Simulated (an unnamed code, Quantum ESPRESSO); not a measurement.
## KBr: heat capacity C_V against temperature, fitted and tested on a withheld row

System: KBr, 1 K and 1 Br in the cell, space group Pm-3m. Cell as run: a = 3.833, b = 3.833, c = 3.833 Å, angles 90.0, 90.0, 90.0°, 2 atoms.

Method: DFT LDA, scalar-relativistic, plane waves, JTH PAW pseudopotentials (Quantum ESPRESSO 7.5). Settings shared by all rows: cutoff 40 Ry, 6×6×6 k-mesh, fixed occupations, 2×2×2 q-mesh, acoustic sum rule “crystal”, DOS mesh 12×12×12. QE JTH and the unnamed code, PseudoDojo differ by 1.1 cm⁻¹ in the root mean square and by 1.5 cm⁻¹ at most, 0.9 % of the highest mode compared (acoustic modes at Γ left out; ph.x's values are those before the sum rule); the two use different potentials, and the cell was not relaxed for the second set. These are harmonic frequencies at zero temperature: anharmonic shifts and linewidths and thermal expansion are left out. The unnamed code's log warns that force constants on this k mesh are to be taken as unconverged, an error that the frequencies of both programs share. The q mesh stands for a supercell only 7.7 Å across, so branches between the solved wavevectors are rough.

Harmonic thermodynamic functions per atom, summed over the density of states scaled to three modes an atom; melting is ignored.

Computed values, one withheld:

| temperature (K) | heat capacity C_V (J/mol-atom/K) |
| --- | --- |
| 0 | 0.00 |
| 50 | 14.28 |
| 100 | 21.31 |
| 200 | ? |
| 300 | 24.49 |
| 400 | 24.69 |
| 500 | 24.78 |
| 600 | 24.83 |
| 700 | 24.86 |
| 800 | 24.88 |
| 900 | 24.89 |
| 1000 | 24.90 |

**Question.** Fit the rows given and predict the heat capacity C_V at temperature = 200 K.

**Law.** At high temperature the harmonic heat capacity approaches 3R as C_V = 3R (1 − Θ²/20T² + b/T⁴), a parabola in 1/T², with Θ the second-moment Debye temperature. Only rows above 0.85 × 3R are used. In symbols, C_V = c0 + c1 w + c2 w², w = 10⁴/T², with heat capacity C_V in J/mol-atom/K.

**Fit.** Least squares on 9 rows gives c0 = 24.943, c1 = -4.1144 and c2 = 0.48141.

| temperature (K) | w | computed | fit | computed − fit |
| --- | --- | --- | --- | --- |
| 100 | 1 | 21.31 | 21.310 | 0.000 |
| 300 | 0.11111 | 24.49 | 24.492 | -0.002 |
| 400 | 0.0625 | 24.69 | 24.688 | 0.002 |
| 500 | 0.04 | 24.78 | 24.779 | 0.001 |
| 600 | 0.027778 | 24.83 | 24.829 | 0.001 |
| 700 | 0.020408 | 24.86 | 24.859 | 0.001 |
| 800 | 0.015625 | 24.88 | 24.879 | 0.001 |
| 900 | 0.012346 | 24.89 | 24.892 | -0.002 |
| 1000 | 0.01 | 24.90 | 24.902 | -0.002 |

The intercept, 24.94, stands against 3R = 24.94 J/(mol K). From the linear term, Θ = √(−20 × 10⁴ c1 / c0) = 182 K.

**Prediction.** At temperature = 200 K, w = 0.25, so the law predicts 23.944 J/mol-atom/K. The computed value is 23.95 J/mol-atom/K, within one unit of its last digit of the prediction. The row lies between fitted rows, so this is an interpolation. The miss is of the size of the rounding of the printed values.

Wall times in the study that this comes from, which may hold more runs than are used here (LDA, KBr, 2 atoms, k-mesh 6×6×6, cutoff 40 Ry), on shared hosts:

| program | run | q-mesh | hardware | wall time |
| --- | --- | --- | --- | --- |
| Quantum ESPRESSO's pw.x | SCF | – | 4 MPI ranks of Arm Neoverse V2 | 3.5 s |
| Quantum ESPRESSO's ph.x | phonons by linear response | 2×2×2 | 4 MPI ranks of Arm Neoverse V2 | 1.8 min |
| Quantum ESPRESSO's matdyn.x | phonon density of states | 2×2×2 | 1 thread of Arm Neoverse V2 | 1.1 s |

Each time is that of one step. Some steps read the files of earlier runs, which need not all be listed here.

[Hosts, paths, dates, database ids (printed as entryN), source tags and the programs' standing remarks are cut or masked in the printed files.]
